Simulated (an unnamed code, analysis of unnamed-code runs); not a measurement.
# Charge state 0 of V_O (F centre) in MgO (Fm-3m), part 2 of 2

Wanted: the geometry of V_O (F centre) at charge 0 in MgO (Fm-3m), and the states that it brings. We take a cell of 54 host atoms with 1 O taken out.

unnamed code; plane-wave PAW DFT, PBEsol; relaxation and single points of a defect supercell.

So far: The starting structure; Relaxing the atoms, PBEsol.

## (3) Single point on the relaxed structure

Level of this step: plane-wave PAW DFT, PBEsol; single point of a neutral defect supercell on the structure relaxed with PBEsol (unnamed code).

This run also reports how far each state near the gap is spread.

Contents of q0.point/input.yaml:

```yaml
crystal:
  checkpoint: "../q0.relax_smeared.run"
  host: checkpoint
basis:
  ecutwfc: 420
  xc_grid: 2
hamiltonian:
  xc: pbesol
kpoints:
  mp_grid: { grid: [1, 1, 1] }
scf:
  occupations: { method: fermi_dirac, width: 0.01 }
  max_iter: 80
output:
  forces: true
  eigenvalues: true
  charged_corrections:
    epsilon: 3.25
    static_epsilon: 10.37
    defect_position: [0.5, 0.5, 0.5]
  eigenstates: { localisation: true }
  populations: true
  band_densities: [{ bands: [v1, v1] }, { bands: [c1, c1] }]
  write_density: true
  write_potential: true
  volumetric_format: npy
checkpoint:
  read: "../q0.relax_smeared.run"
  write: "../q0.point.run"
  compress: false
  write_wavefunctions: false
  write_every: 100000
```

The run is started by

```sh
> dft run input.yaml --threads 4 --pin off --max-ram 7536MiB --backend cpu --events-out ev --progress --plain --runs-dir out
```

Numbers of over 12 decimals in the logs are rounded to 6 here.

Log:

```text
[...]
Warning: at least one further symmetry operation maps every atom of the structure, as the run holds it, onto an atom to within 1.42e-5 (fractional), and is not used: to satisfy it, and what else the atoms miss by up to 2.00e-5, twice [...]
crystal.checkpoint: the structure is that of <dir>, a `relax` run, at its step 4: its result, under pbesol at a charge of 0 e; 53 atoms read, 0 with a starting moment; crystal.structure_sha256 for this input is
[...]
Crystal: 53 atoms, lattice volume = 505.257 Å³
Basis set: ecut = 420 eV, 9841 PW (Γ), exchange–correlation on 120×120×120 points (8 copies of the dense FFT grid, shifted against one another)
Bands: 266, of which v1, the nominal top of the filled ones, is band 213 counted from 1 (212 counted from 0)
Symmetry: 1 space group operations
[...]
k-points: 1
[...]
SCF iter   1: F=—  HF=-66281.837122 eV  |F-HF|=—  |Δ(HF+E_count)|=         —  Δρ=4.86e-6  dr2=8.34e-8  ethr=6.19e-11  ⟨swp⟩=4.0  Hψ=654  notcnv=0
[...]
SCF iter   2: F=-66281.837122 eV  HF=-66281.837122 eV  |F-HF|=1.02e-10  |Δ(HF+E_count)|=   1.89e-8  Δρ=1.43e-6  dr2=8.39e-9  ethr=1.96e-11  ⟨swp⟩=7.0  Hψ=1330  notcnv=0
SCF 1 converged in 2 iterations: F = -66281.837122 eV  dr2 = 8.39e-9
[...]
SCF converged after 2 iterations
Free energy (F): -66281.837122 eV
[...]
Internal energy: -66281.837122 eV  (E = F + TS)
E sigma→0 (E₀):  -66281.837122 eV
Fermi energy:    11.486127 eV
[...]
--- Forces (eV/Å), atoms counted from 1 ---
  atom   1  Mg    -0.00033196     0.00027158    -0.00026457
  atom   2  O     -0.00018386    -0.00022468    -0.00006449
  [... 9 atoms left out ...]
  atom  12  O     -0.00028018     0.00000987     0.00032366
  [... 3 atoms left out ...]
  atom  16  O      0.00003218    -0.00013220     0.00035482
  [... 11 atoms left out ...]
  atom  28  Mg    -0.00001546    -0.00007888    -0.00040906
  [... 2 atoms left out ...]
  atom  31  O      0.00009721     0.00017919    -0.00028978
  atom  32  Mg     0.00041505    -0.00045333    -0.00002572
  atom  33  O     -0.00034155    -0.00028967    -0.00010326
  atom  34  Mg     0.00015445     0.00011689    -0.00073547
  [... 9 atoms left out ...]
  atom  44  Mg    -0.00017559     0.00039946    -0.00000796
  [... 1 atom left out ...]
  atom  46  Mg    -0.00010809    -0.00035838    -0.00015934
  [... 3 atoms left out ...]
  atom  50  Mg    -0.00009135     0.00021778    -0.00000249
  [... 3 atoms left out ...]
  max |Σ_I F_I| component: 6.05e-5 eV/Å
--- Band table (eV) ---
[...]
--- Löwdin populations: 53 sites ---
  site symbol       q [e]
     0     Mg      8.4754
     1      O      7.3792
  [... 9 atoms left out ...]
    11      O      7.3831
  [... 3 atoms left out ...]
    15      O      7.3831
  [... 11 atoms left out ...]
    27     Mg      8.6293
  [... 2 atoms left out ...]
    30      O      7.3831
    31     Mg      8.6293
    32      O      7.3831
    33     Mg      8.6293
  [... 9 atoms left out ...]
    43     Mg      8.6293
  [... 1 atom left out ...]
    45     Mg      8.6293
  [... 3 atoms left out ...]
    49     Mg      8.6293
  [... 3 atoms left out ...]
  spilling = 0.009941 (of n_electrons = 426.000000)
--- Band densities, each state counted as filled ---
  window                                       electrons  max residual (eV)  cut levels
  bands: [v1, v1]                               2.000000             1.5e-9           0
  bands: [c1, c1]                               2.000000             4.1e-5           0
```

Elapsed: 2.6 s, on 4 threads of Intel Xeon Platinum 8488C (Sapphire Rapids), shared host; peak memory 0.72 GiB.

From eigenstates.tsv, first k-point; energies on the run's zero. The participation number counts the atoms that a state is spread over, of 53; bands count from 0.

```
spin  band  energy (eV)  occupation  participation  largest share on  share
both   207        7.419        2.00           15.2                O8   0.13
both   208        7.419        2.00           15.3               O53   0.12
both   209        7.848        2.00           27.4               O20   0.05
both   210        7.848        2.00           27.5                O4   0.05
both   211        7.848        2.00           27.6                O8   0.05
both   212        9.958        2.00           13.0              Mg28   0.11
both   213       13.014        0.00           51.6               Mg1   0.02
both   214       14.701        0.00           18.7              Mg28   0.12
both   215       14.701        0.00           17.9              Mg32   0.13
both   216       14.702        0.00           18.6              Mg34   0.12
both   217       15.417        0.00           36.3                O4   0.04
```

Under PBEsol at the zone centre alone, the highest filled state is spread over 13 of 53 atoms, and the lowest empty one, 3.06 eV above it, is spread over 52 of 53 atoms.

Löwdin populations of the atoms near the centre, and their excess over far atoms of the same element, which can also hold differences between inequivalent host sites (the log counts sites from 0):

```csv
atom,distance from the centre (Å),electrons,excess
Mg34,2.13,8.629,0.152
Mg32,2.13,8.629,0.152
Mg50,2.13,8.629,0.152
Mg28,2.13,8.629,0.152
Mg46,2.14,8.629,0.152
Mg44,2.14,8.629,0.152
O16,2.98,7.383,0.001
O33,2.98,7.383,0.001
```

Smooth density of the highest filled band in the ac plane at fractional y = 0.500, through the centre, with atoms of O within 0.45 Å of it.

Values in Å⁻³, 13 rows by 16 columns, each cell a mean:
```
0.01 0.01 0.00 0.00 0.00 0.00 0.00 0.01 0.01 0.01 0.00 0.00 0.00 0.00 0.00 0.01
0.00 0.01 0.01 0.01 0.00 0.00 0.00 0.01 0.01 0.00 0.00 0.00 0.00 0.00 0.00 0.00
0.00 0.00 0.02 0.06 0.01 0.00 0.00 0.03 0.05 0.01 0.00 0.00 0.00 0.00 0.00 0.00
0.00 0.00 0.00 0.00 0.00 0.01 0.02 0.01 0.01 0.00 0.00 0.00 0.00 0.00 0.00 0.00
0.00 0.00 0.00 0.00 0.01 0.04 0.07 0.07 0.05 0.02 0.00 0.00 0.00 0.00 0.00 0.00
0.01 0.00 0.01 0.01 0.01 0.05 0.10 0.12 0.11 0.07 0.02 0.00 0.02 0.01 0.01 0.01
0.01 0.01 0.02 0.06 0.01 0.03 0.08 0.12 0.13 0.11 0.06 0.01 0.03 0.05 0.01 0.01
0.01 0.01 0.00 0.01 0.00 0.01 0.04 0.08 0.11 0.10 0.07 0.03 0.00 0.01 0.00 0.00
0.00 0.00 0.00 0.00 0.00 0.00 0.01 0.02 0.05 0.06 0.04 0.02 0.00 0.00 0.00 0.00
0.00 0.00 0.00 0.00 0.00 0.00 0.00 0.01 0.01 0.01 0.01 0.00 0.01 0.01 0.00 0.00
0.00 0.00 0.00 0.00 0.00 0.00 0.00 0.02 0.05 0.01 0.00 0.00 0.03 0.04 0.00 0.00
0.00 0.00 0.00 0.00 0.00 0.00 0.00 0.01 0.01 0.00 0.00 0.00 0.00 0.00 0.01 0.01
0.01 0.00 0.00 0.00 0.00 0.00 0.00 0.01 0.01 0.00 0.00 0.00 0.00 0.00 0.01 0.01
```
Columns run along a (8.9 Å), rows up along c (8.9 Å). Atoms in or near the plane, at fractional coordinates: O at (0.17, 0.17), O at (0.17, 0.50), O at (0.17, 0.83), O at (0.50, 0.17), O at (0.50, 0.83), O at (0.83, 0.17), O at (0.83, 0.50), O at (0.83, 0.83).

Smooth density of the lowest empty band in the ac plane at fractional y = 0.500, through the centre, with atoms of O within 0.45 Å of it.

Ten steps, logarithmic in the rise over the least value, from '0' (0.000 Å⁻³) to '9' (0.055 Å⁻³), each cell a mean:
```
1112345543111123333333332
1255335553255313331332333
2379833543279832332686333
3269932343159952332699623
4435501233113541443379733
4542111111111112454336523
4554311112221112455532113
4554421234443212345544334
3333321245665431233333333
2122211246777653112122223
1367411246777765311167511
1279801145778776421169841
1158831124677776531128851
2223531113567776541113541
3332222321356666531122222
4333444442124555431134444
4322345543111233321124555
4223234553111111111112455
4257743443131012221103245
4258973343278512332158733
3336985233279952444269952
3332563133237851455337751
2333222233312321455532321
1223444443211112445443211
```
Columns run along a (8.9 Å), rows up along c (8.9 Å). Atoms in or near the plane, at fractional coordinates: O at (0.17, 0.17), O at (0.17, 0.50), O at (0.17, 0.83), O at (0.50, 0.17), O at (0.50, 0.83), O at (0.83, 0.17), O at (0.83, 0.50), O at (0.83, 0.83).

Electrostatic potential energy in the ac plane at fractional y = 0.500, through the centre, with atoms of O within 0.45 Å of it. With pseudopotentials it is smooth inside the atoms' cores, unlike the true potential.

Ten even steps from '_' (-37 eV) to '@' (13 eV), each cell a mean:
```
@@@@@@@@@@@@@@@@@@@@@@@@@@@@@@@@@@@@@@@@@@@@@@@@@@
@@@@%%##%%@@@@@@@@@@@@##%%@@@@@@@@@@@@%%##@@@@@@@@
@@@@++::::##@@@@@@@@##::::++@@@@@@@@%%==..==%%@@@@
@@@@**..__::%%@@@@@@%%::__..**@@@@@@@@==____==@@@@
@@@@%%==__..**@@@@@@@@**..__--@@@@@@@@##::__::%%@@
@@@@@@%%**==##@@@@@@@@@@##==**@@@@@@@@@@%%++++%%@@
@@@@@@@@@@@@@@@@@@@@@@@@@@@@@@@@@@@@@@@@@@@@@@@@@@
@@@@@@@@@@@@@@@@@@@@@@@@@@@@@@@@@@@@@@@@@@@@@@@@@@
@@@@@@@@@@@@@@@@@@@@@@@@@@@@@@@@@@@@@@@@@@@@@@@@@@
@@@@%%##%%@@@@@@@@@@@@@@@@@@@@@@@@@@@@%%##@@@@@@@@
@@@@++::::##@@@@@@@@@@@@@@@@@@@@@@@@%%==..==%%@@@@
@@@@**..__::%%@@@@@@@@@@@@@@@@@@@@@@@@==____==@@@@
@@@@%%==__..**@@@@@@@@@@@@@@@@@@@@@@@@%%::__::##@@
@@@@@@%%**==##@@@@@@@@@@@@@@@@@@@@@@@@@@%%++++%%@@
@@@@@@@@@@@@@@@@@@@@@@@@@@@@@@@@@@@@@@@@@@@@@@@@@@
@@@@@@@@@@@@@@@@@@@@@@@@@@@@@@@@@@@@@@@@@@@@@@@@@@
@@@@@@@@@@@@@@@@@@@@@@@@@@@@@@@@@@@@@@@@@@@@@@@@@@
@@@@%%##%%@@@@@@@@@@@@##%%@@@@@@@@@@@@%%##@@@@@@@@
@@@@++::::##@@@@@@@@##::::++@@@@@@@@%%==::==%%@@@@
@@@@**..__::%%@@@@@@%%::__..**@@@@@@@@==____==@@@@
@@@@%%==__..**@@@@@@@@++..__==@@@@@@@@##::__::##@@
@@@@@@%%**==##@@@@@@@@@@##==**@@@@@@@@@@%%++++%%@@
@@@@@@@@@@@@@@@@@@@@@@@@@@@@@@@@@@@@@@@@@@@@@@@@@@
@@@@@@@@@@@@@@@@@@@@@@@@@@@@@@@@@@@@@@@@@@@@@@@@@@
```
Columns run along a (8.9 Å; values clipped at the 3rd and 97th percentile), rows up along c (8.9 Å). Atoms in or near the plane, at fractional coordinates: O at (0.17, 0.17), O at (0.17, 0.50), O at (0.17, 0.83), O at (0.50, 0.17), O at (0.50, 0.83), O at (0.83, 0.17), O at (0.83, 0.50), O at (0.83, 0.83).

From the caveats of place-levels on the PBEsol run of this state at the zone centre alone, each cut to its opening words:

- charge 0: its only k-point is the zone centre, where a defect's energies can be off by tenths of an eV or more
- charge 0: its alignment with the host at atomic sites is doubtful: the cell is too small to show whether the defect's potential has decayed: take a larger one

## (4) Outcome

* charge: 0
* total moment: none, the run has no spin polarisation
* energy gained in the first finished relaxation of this state as set up: 0.78 eV, from the randomly displaced start
* largest displacement from the ideal sites: 0.02 Å
* atoms nearest to the centre: Mg 2.13, Mg 2.13, Mg 2.13, Mg 2.13, Mg 2.14, Mg 2.14 Å
* highest filled state at the first k-point: spread over 13 of 53 atoms
* lowest empty state at the first k-point: 3.06 eV above it, spread over 52 of 53 atoms

At charge 0 the cell relaxes by 0.78 eV from its start (a figure that depends in part on that start) in its first finished relaxation; after the last one (PBEsol) atoms stand up to 0.02 Å from the ideal sites; at the first k-point the highest filled state is spread over 13 of 53 atoms and the lowest empty one lies 3.06 eV above it. place-levels (PBEsol) holds charge 0 at 0 μB, and puts (+1/0) at 2.05 eV above the valence top, with a gap of 4.57 eV. The energy fell by 0.784 eV from the randomly displaced start; against the sites as typed, Mg46 ends farthest off, by 0.02 Å, once the mean shift is taken out. What this leaves open: sampling at the zone centre alone can move energies of charged and open-shell states by tenths of an eV or more in cells of this size; the images are only 8.9 Å apart; PBEsol makes the gap too small and tends to spread out bound carriers.

[Logs are printed without paths, hosts, clocks, repeated set-up lines and the standing remarks that a program may print on its own settings, such as how far it seeks lower states.]

[Hosts, paths, dates, database ids (printed as entryN), source tags and the programs' standing remarks are cut or masked in the printed files.]

[A defect's name tells the site on which it was built; relaxed atoms can leave that site.]

[For some hosts the program warned that the k-mesh of the response run may be too coarse for force constants and the static dielectric constant; such warnings are not shown here.]
